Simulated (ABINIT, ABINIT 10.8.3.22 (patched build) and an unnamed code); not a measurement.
## Do two plane-wave codes agree on BeSe (F-43m)?

Wanted: a cross-check of GW on BeSe (F-43m) between programs and kinds of potentials.

Calculated with ABINIT 10.8.3.22 (patched build) and the unnamed code; PBE and many-body steps on it, plane waves.

The database entry behind the starting cell differs from later determinations by our own check (about 1.3 % short), so it need not match the best structure at ambient conditions.

### 1. The structure

The structure is cubic, space group F-43m (No. 216). Conventional cell: a = 5.070 Å, b = 5.070 Å, c = 5.070 Å, α = 90.00°, β = 90.00°, γ = 90.00°. Be has 4 Se at 2.20 Å nearest. Se has 4 Be at 2.20 Å nearest. Farther neighbours and most contacts between anions are not listed.

The cell and positions come from the Crystallography Open Database and are kept as given unless a step says otherwise.

### 2. Empty states on the mesh, 4×4×4 mesh, 91 bands

This step: ABINIT 10.8.3.22 (patched build); DFT, PBE, plane waves, norm-conserving pseudopotentials.

The sums over transitions need many empty states on a uniform mesh; this step solves for them.

run.abi reads:

```
acell 3*1.0 Angstrom
rprim 
  -0.000000000000 2.535000000000 2.535000000000
  2.535000000000 0.000000000000 2.535000000000
  2.535000000000 2.535000000000 -0.000000000000
ntypat 2
znucl 4 34
natom 2
typat 1 2
xred 
  0.000000000000 0.000000000000 0.000000000000
  0.250000000000 0.250000000000 0.250000000000
pp_dirpath "pseudos"
pseudos "Be.upf, Se.upf"
ecut 39
ngkpt 4 4 4
nshiftk 1
shiftk 0 0 0
kptopt 1
chksymbreak 0
iscf -2
irdden 1
istwfk *1
nband 91
nbdbuf 8
tolwfr 1e-09
nstep 60
prtvol 0
indata_prefix "in"
outdata_prefix "out"
tmpdata_prefix "tmp"
```

Run with:

```sh
abinit run.abi > log
```

Numbers of over 12 decimals in the logs are rounded to 6 here.

Output:

```text
.Version 10.8.3.22 of ABINIT. v10.8.2 released Aug 2026.

 Symmetries : space group F-4 3 m (#216); Bravais cF (face-center cubic)
[... echo of the input left out ...]
== DATASET  1 ==================================================================
-   mpi_nproc: 1, omp_nthreads: -1 (-1 if OMP is not activated)

--- !DatasetInfo
iteration_state: {dtset: 1, }
dimensions: {natom: 2, nkpt: 8, mband: 91, nsppol: 1, nspinor: 1, nspden: 1, mpw: 2637, }
cutoff_energies: {ecut:  39.0, pawecutdg:  -1.0, }
[...]
3.40778    3.40778    3.43619    3.43619    3.43619    3.61448    3.61448    3.61765
   3.61765    3.61765    3.70967    3.70967    3.70967    3.82216    3.82365    3.82843
   3.82917    3.83013    3.84854
 prteigrs : prtvol=0 or 1, do not print more k-points.

== END DATASET(S) ==============================================================
================================================================================

 -outvars: echo values of variables after computation  --------
            nband          91
             nkpt           8
          spgroup         216
 [... the other variables as echoed above ...]

 Calculation completed.
```

Wall time 47 s (1 MPI rank of Arm Neoverse V1, shared host); peak memory 0.09 GiB.

This step gave:

* gap: 2.536 eV
* k of the valence top: 0, 0, 0
* k of the conduction bottom: 0.5, 0.5, 0
* least direct gap: 4.698 eV
* k points computed: 8
* lowest point of the top converged band, above the valence top: 89.3829 eV

On this mesh the gap is 2.536 eV.

The density comes from a self-consistent run that is not shown.

### 3. Screening, 4×4×4 mesh, 40 bands, screening to 114.3 eV

The RPA dielectric matrix is built and inverted for each q.

This step: RPA screening on PBE, plane waves, norm-conserving pseudopotentials.

Changes to run.abi since step 2:

```diff
@@ -20,10 +20,11 @@
 chksymbreak 0
-iscf -2
-irdden 1
 istwfk *1
-nband 91
-nbdbuf 8
-tolwfr 1e-09
-nstep 60
-prtvol 0
+occopt 1
+irdwfk 1
+optdriver 3
+nband 40
+ecuteps 4.2
+inclvkb 2
+awtr 1
+symchi 1
 indata_prefix "in"
```

Run with:

```sh
abinit run.abi > log
```

Output:

```text
.Version 10.8.3.22 of ABINIT. v10.8.2 released Aug 2026.

 Symmetries : space group F-4 3 m (#216); Bravais cF (face-center cubic)
[... echo of the input left out ...]
== DATASET  1 ==================================================================
-   mpi_nproc: 1, omp_nthreads: -1 (-1 if OMP is not activated)

--- !DatasetInfo
iteration_state: {dtset: 1, }
dimensions: {natom: 2, nkpt: 8, mband: 40, nsppol: 1, nspinor: 1, nspden: 1, mpw: 2637, }
cutoff_energies: {ecut:  39.0, pawecutdg:  -1.0, }
electrons: {nelect:   2.00000000E+01, charge:   0.00000000E+00, occopt:   1.00000000E+00, tsmear:   1.00000000E-02, }

 SCREENING: Calculation of the susceptibility and dielectric matrices

 Based on a program developped by R.W. Godby, V. Olevano, G. Onida, and L. Reining.
 Incorporated in ABINIT by V. Olevano, G.-M. Rignanese, and M. Torrent.
.Using double precision arithmetic ; gwpc =  8

[... cell and pseudopotentials left out ...]
--------------------------------------------------------------------------------

 ==== K-mesh for the wavefunctions ====
 Number of points in the irreducible wedge :     8
[... list of points left out ...]
 Together with 24 symmetry operations and time-reversal symmetry
 yields    64 points in the full Brillouin Zone.

 ==== Q-mesh for the screening function ====
 Number of points in the irreducible wedge :     8
[... list of points left out ...]
 Together with 24 symmetry operations and time-reversal symmetry
 yields    64 points in the full Brillouin Zone.

 setmesh: FFT mesh size selected  =    25x   25x   25
          total number of points  =        15625

 vcoul_init : cutoff-mode = AUXILIARY_FUNCTION
 q-points for optical limit:   1
     1)      0.000010    0.000020    0.000030

- screening: taking advantage of time-reversal symmetry
- Maximum band index for partially occupied states nbvw = 10
- Remaining bands to be divided among processors   nbcw = 30
- Number of bands treated by each node ~30

 Number of electrons calculated from density =   20.0000; Expected =   20.0000
 average of density, n =  0.090964
 r_s =    1.3794
 omega_plasma =   29.0931 [eV]

 calculating chi0 at frequencies [eV] :
  1    0.000000E+00    0.000000E+00
  2    0.000000E+00    2.909312E+01

--------------------------------------------------------------------------------
  q-point number  1        q = ( 0.000000, 0.000000, 0.000000) [r.l.u.]
--------------------------------------------------------------------------------
[... chi0 elements left out ...]
 For q-point:  0.000010 0.000020 0.000030
  dielectric constant =   6.8958
  dielectric constant without local fields =   7.8753

  Average fulfillment of the sum rule on Im[epsilon] for q-point    1 :     40.19  [%]
[... wings left out ...]
  q-point number  2        q = ( 0.250000, 0.000000, 0.000000) [r.l.u.]
--------------------------------------------------------------------------------
[... chi0 elements left out ...]
  Average fulfillment of the sum rule on Im[epsilon] for q-point    2 :     51.61  [%]

 [... 6 further q-points ...]
```

It took 15 s on 1 MPI rank; peak memory 0.16 GiB.

This step gave:

| Item | Value |
| --- | --- |
| ε∞ with local fields, on this mesh, along the program's q direction | 6.896 |
| the same without local fields | 7.875 |
| plasma frequency | 29.09 eV |
| plane waves in the screening matrix | 89 |

Local fields lower ε∞ by 12 %. On a Γ-centred mesh this coarse the value itself is usually too large, while a short band sum pulls it down.

### 4. ABINIT, norm-conserving, Godby-Needs plasmon pole

The self-energy is evaluated for the states that the input lists, and the levels follow from it, in one-shot runs by the linearised quasiparticle equation.

This step: G0W0 on PBE, plane waves, norm-conserving pseudopotentials.

Changes to run.abi since step 3:

```diff
@@ -23,8 +23,17 @@
 irdwfk 1
-optdriver 3
+optdriver 4
 nband 40
+gwcalctyp 0
+ecutsigx 39
+symsigma 1
+nkptgw 2
+kptgw 
+  0.0000000000 0.0000000000 0.0000000000
+  0.5000000000 0.5000000000 0.0000000000
+bdgw 
+  8 14
+  9 12
 ecuteps 4.2
-inclvkb 2
-awtr 1
-symchi 1
+irdscr 1
+ppmodel 1
 indata_prefix "in"
```

Run with:

```sh
abinit run.abi > log
```

Output:

```text
.Version 10.8.3.22 of ABINIT. v10.8.2 released Aug 2026.

 Symmetries : space group F-4 3 m (#216); Bravais cF (face-center cubic)
[... echo of the input left out ...]
== DATASET  1 ==================================================================
-   mpi_nproc: 1, omp_nthreads: -1 (-1 if OMP is not activated)

--- !DatasetInfo
iteration_state: {dtset: 1, }
dimensions: {natom: 2, nkpt: 8, mband: 40, nsppol: 1, nspinor: 1, nspden: 1, mpw: 2637, }
cutoff_energies: {ecut:  39.0, pawecutdg:  -1.0, }
electrons: {nelect:   2.00000000E+01, charge:   0.00000000E+00, occopt:   1.00000000E+00, tsmear:   1.00000000E-02, }

 SIGMA: Calculation of the GW corrections

 Based on a program developped by R.W. Godby, V. Olevano, G. Onida, and L. Reining.
 Incorporated in ABINIT by V. Olevano, G.-M. Rignanese, and M. Torrent.
.Using double precision arithmetic ; gwpc =  8

[... cell and pseudopotentials left out ...]
--------------------------------------------------------------------------------

 ==== K-mesh for the wavefunctions ====
 Number of points in the irreducible wedge :     8
[... list of points left out ...]
 Together with 24 symmetry operations and time-reversal symmetry
 yields    64 points in the full Brillouin Zone.

 ==== Q-mesh for screening function ====
 Number of points in the irreducible wedge :     8
[... list of points left out ...]
 Together with 24 symmetry operations and time-reversal symmetry
 yields    64 points in the full Brillouin Zone.

 vcoul_init : cutoff-mode = AUXILIARY_FUNCTION
 q-points for optical limit:   1
     1)      0.000010    0.000020    0.000030
 setmesh: FFT mesh size selected  =    40x   40x   40
          total number of points  =        64000

 Number of electrons calculated from density =   20.0000; Expected =   20.0000
 average of density, n =  0.090964
 r_s =    1.3794
 omega_plasma =   29.0931 [eV]

 === KS Band Gaps ===
  >>>> For spin  1
   Minimum direct gap =   4.6980 [eV], located at k-point      :   0.0000  0.0000  0.0000
   Fundamental gap    =   2.5364 [eV], Top of valence bands at :   0.0000  0.0000  0.0000
                                       Bottom of conduction at :   0.5000  0.5000  0.0000
 SIGMA fundamental parameters:
 PLASMON POLE MODEL  1
 number of plane-waves for SigmaX                 2637
 number of plane-waves for SigmaC and W             89
 number of plane-waves for wavefunctions          2637
 number of bands                                    40
 number of independent spin polarizations            1
 number of spinorial components                      1
 number of k-points in IBZ                           8
 number of q-points in IBZ                           8
 number of symmetry operations                      24
 number of k-points in BZ                           64
 number of q-points in BZ                           64
 number of frequencies for dSigma/dE                 9
 frequency step for dSigma/dE [eV]                0.25
 number of omega for Sigma on real axis              0
 max omega for Sigma on real axis  [eV]           0.00
 zcut for avoiding poles [eV]                     0.10

 EPSILON^-1 parameters (SCR file):
 dimension of the eps^-1 matrix on file             89
 dimension of the eps^-1 matrix used                89
 number of plane-waves for wavefunctions          2637
 number of bands                                    40
 number of q-points in IBZ                           8
 number of frequencies                               2
 number of real frequencies                          1
 number of imag frequencies                          1

 matrix elements of self-energy operator (all in [eV])

 Perturbative Calculation

--- !SelfEnergy_ee
iteration_state: {dtset: 1, }
kpoint     : [   0.000,    0.000,    0.000, ]
spin       : 1
KS_gap     :    4.698
QP_gap     :    6.422
Delta_QP_KS:    1.724
data: !SigmaeeData |
     Band     E0 <VxcDFT>   SigX SigC(E0)      Z dSigC/dE  Sig(E)    E-E0       E
        8   4.095 -14.348 -18.023   2.201   0.813  -0.230 -15.546  -1.199   2.896
        9   4.095 -14.348 -18.023   2.201   0.813  -0.230 -15.546  -1.199   2.896
       10   4.095 -14.348 -18.023   2.201   0.813  -0.230 -15.546  -1.199   2.896
       11   8.793 -12.390  -7.761  -3.988   0.820  -0.219 -11.864   0.526   9.318
       12   9.119 -10.924  -5.780  -3.957   0.817  -0.224  -9.954   0.969  10.088
       13   9.119 -10.924  -5.780  -3.957   0.817  -0.224  -9.954   0.969  10.088
       14   9.119 -10.924  -5.780  -3.957   0.817  -0.224  -9.954   0.969  10.088

--- !SelfEnergy_ee
iteration_state: {dtset: 1, }
kpoint     : [   0.500,    0.500,    0.000, ]
spin       : 1
KS_gap     :    5.347
QP_gap     :    7.062
Delta_QP_KS:    1.715
data: !SigmaeeData |
     Band     E0 <VxcDFT>   SigX SigC(E0)      Z dSigC/dE  Sig(E)    E-E0       E
        9   1.285 -12.815 -17.053   2.689   0.799  -0.251 -14.053  -1.238   0.047
       10   1.285 -12.815 -17.053   2.689   0.799  -0.251 -14.053  -1.238   0.047
       11   6.631  -9.438  -5.262  -3.601   0.829  -0.206  -8.961   0.477   7.108
       12   8.295 -10.266  -5.601  -3.736   0.824  -0.213  -9.500   0.766   9.061

== END DATASET(S) ==============================================================
================================================================================

 -outvars: echo values of variables after computation  --------
           etotal      0.0000000000E+00
            nband          40
             nkpt           8
          spgroup         216
 [... the other variables as echoed above ...]

 Calculation completed.
```

Run time: 5.1 s. Hardware: 1 MPI rank; peak memory 0.18 GiB.

This step gave:

* G0W0 gap on the points computed: 4.212 eV
* starting gap on the mesh: 2.536 eV
* k of the valence top: 0, 0, 0
* k of the conduction bottom: 0.5, 0.5, 0
* Z at the valence top: 0.813
* Z at the conduction bottom: 0.829
* least direct G0W0 gap on the computed points: 6.422 eV

The gap on the mesh goes from 2.54 eV to 4.21 eV, a correction of +1.68 eV.

### 5. Screening, 4×4×4 mesh, 40 bands, screening to 114.3 eV

This step: RPA screening on PBE, plane waves, norm-conserving pseudopotentials.

Changes to run.abi since step 4:

```diff
@@ -23,17 +23,14 @@
 irdwfk 1
-optdriver 4
+optdriver 3
 nband 40
-gwcalctyp 0
-ecutsigx 39
-symsigma 1
-nkptgw 2
-kptgw 
-  0.0000000000 0.0000000000 0.0000000000
-  0.5000000000 0.5000000000 0.0000000000
-bdgw 
-  8 14
-  9 12
 ecuteps 4.2
-irdscr 1
-ppmodel 1
+inclvkb 2
+awtr 1
+symchi 1
+gwcalctyp 2
+nfreqre 16
+freqremax 40 eV
+nfreqim 8
+spmeth 1
+nomegasf 120
 indata_prefix "in"
```

Run with:

```sh
abinit run.abi > log
```

Output:

```text
.Version 10.8.3.22 of ABINIT. v10.8.2 released Aug 2026.

 Symmetries : space group F-4 3 m (#216); Bravais cF (face-center cubic)
[... echo of the input left out ...]
== DATASET  1 ==================================================================
-   mpi_nproc: 1, omp_nthreads: -1 (-1 if OMP is not activated)

--- !DatasetInfo
iteration_state: {dtset: 1, }
dimensions: {natom: 2, nkpt: 8, mband: 40, nsppol: 1, nspinor: 1, nspden: 1, mpw: 2637, }
cutoff_energies: {ecut:  39.0, pawecutdg:  -1.0, }
electrons: {nelect:   2.00000000E+01, charge:   0.00000000E+00, occopt:   1.00000000E+00, tsmear:   1.00000000E-02, }

 SCREENING: Calculation of the susceptibility and dielectric matrices

 Based on a program developped by R.W. Godby, V. Olevano, G. Onida, and L. Reining.
 Incorporated in ABINIT by V. Olevano, G.-M. Rignanese, and M. Torrent.
.Using double precision arithmetic ; gwpc =  8

[... cell and pseudopotentials left out ...]
--------------------------------------------------------------------------------

 ==== K-mesh for the wavefunctions ====
 Number of points in the irreducible wedge :     8
[... list of points left out ...]
 Together with 24 symmetry operations and time-reversal symmetry
 yields    64 points in the full Brillouin Zone.

 ==== Q-mesh for the screening function ====
 Number of points in the irreducible wedge :     8
[... list of points left out ...]
 Together with 24 symmetry operations and time-reversal symmetry
 yields    64 points in the full Brillouin Zone.

 setmesh: FFT mesh size selected  =    25x   25x   25
          total number of points  =        15625

 vcoul_init : cutoff-mode = AUXILIARY_FUNCTION
 q-points for optical limit:   1
     1)      0.000010    0.000020    0.000030

- screening: taking advantage of time-reversal symmetry
- Maximum band index for partially occupied states nbvw = 10
- Remaining bands to be divided among processors   nbcw = 30
- Number of bands treated by each node ~30

 Number of electrons calculated from density =   20.0000; Expected =   20.0000
 average of density, n =  0.090964
 r_s =    1.3794
 omega_plasma =   29.0931 [eV]

 calculating chi0 at frequencies [eV] :
  1    0.000000E+00    0.000000E+00
  2    2.666667E+00    0.000000E+00
  3    5.333333E+00    0.000000E+00
[...]
23    0.000000E+00    7.409512E+01
 24    0.000000E+00    1.043267E+02

--------------------------------------------------------------------------------
  q-point number  1        q = ( 0.000000, 0.000000, 0.000000) [r.l.u.]
--------------------------------------------------------------------------------
[... chi0 elements left out ...]
  [... further frequencies ...]

 No. of calculated frequencies >  15, stop printing
 For q-point:  0.000010 0.000020 0.000030
  dielectric constant =   6.9780
  dielectric constant without local fields =   7.9771

  Average fulfillment of the sum rule on Im[epsilon] for q-point    1 :     40.19  [%]
[... wings left out ...]
  q-point number  2        q = ( 0.250000, 0.000000, 0.000000) [r.l.u.]
--------------------------------------------------------------------------------
[... chi0 elements left out ...]
  [... further frequencies ...]

 No. of calculated frequencies >  15, stop printing
  Average fulfillment of the sum rule on Im[epsilon] for q-point    2 :     51.61  [%]

 [... 6 further q-points ...]
```

Run time: 18 s. Hardware: 1 MPI rank; peak memory 0.17 GiB.

This step gave:

```
ε∞ with local fields, on this mesh, along the program's q direction : 6.978
the same without local fields                                       : 7.977
plasma frequency                                                    : 29.09 eV
plane waves in the screening matrix                                 : 89
```

(Continued in part 2 of 2.)

[Paths, hosts, dates, memory and timing lines, banners, echoed tables and standing remarks are left out of the program output.]

[Logs are printed without paths, hosts, clocks, repeated set-up lines and the standing remarks that a program may print on its own settings, such as how far it seeks lower states.]

[Runs of the session that timed out or met a known fault of the program may be left out.]

[Hosts, paths, dates, database ids (printed as entryN), source tags and the programs' standing remarks are cut or masked in the printed files.]

[G0W0 gaps are taken among the corrected bands and points alone; a level outside them can change the order at an edge.]

[Where the unnamed code stands beside ABINIT at settings called matched, ABINIT's density can come from a denser mesh and the files from another edition; pairs whose starting gaps differed by over 0.03 eV were left out, so agreement reads better than it is.]
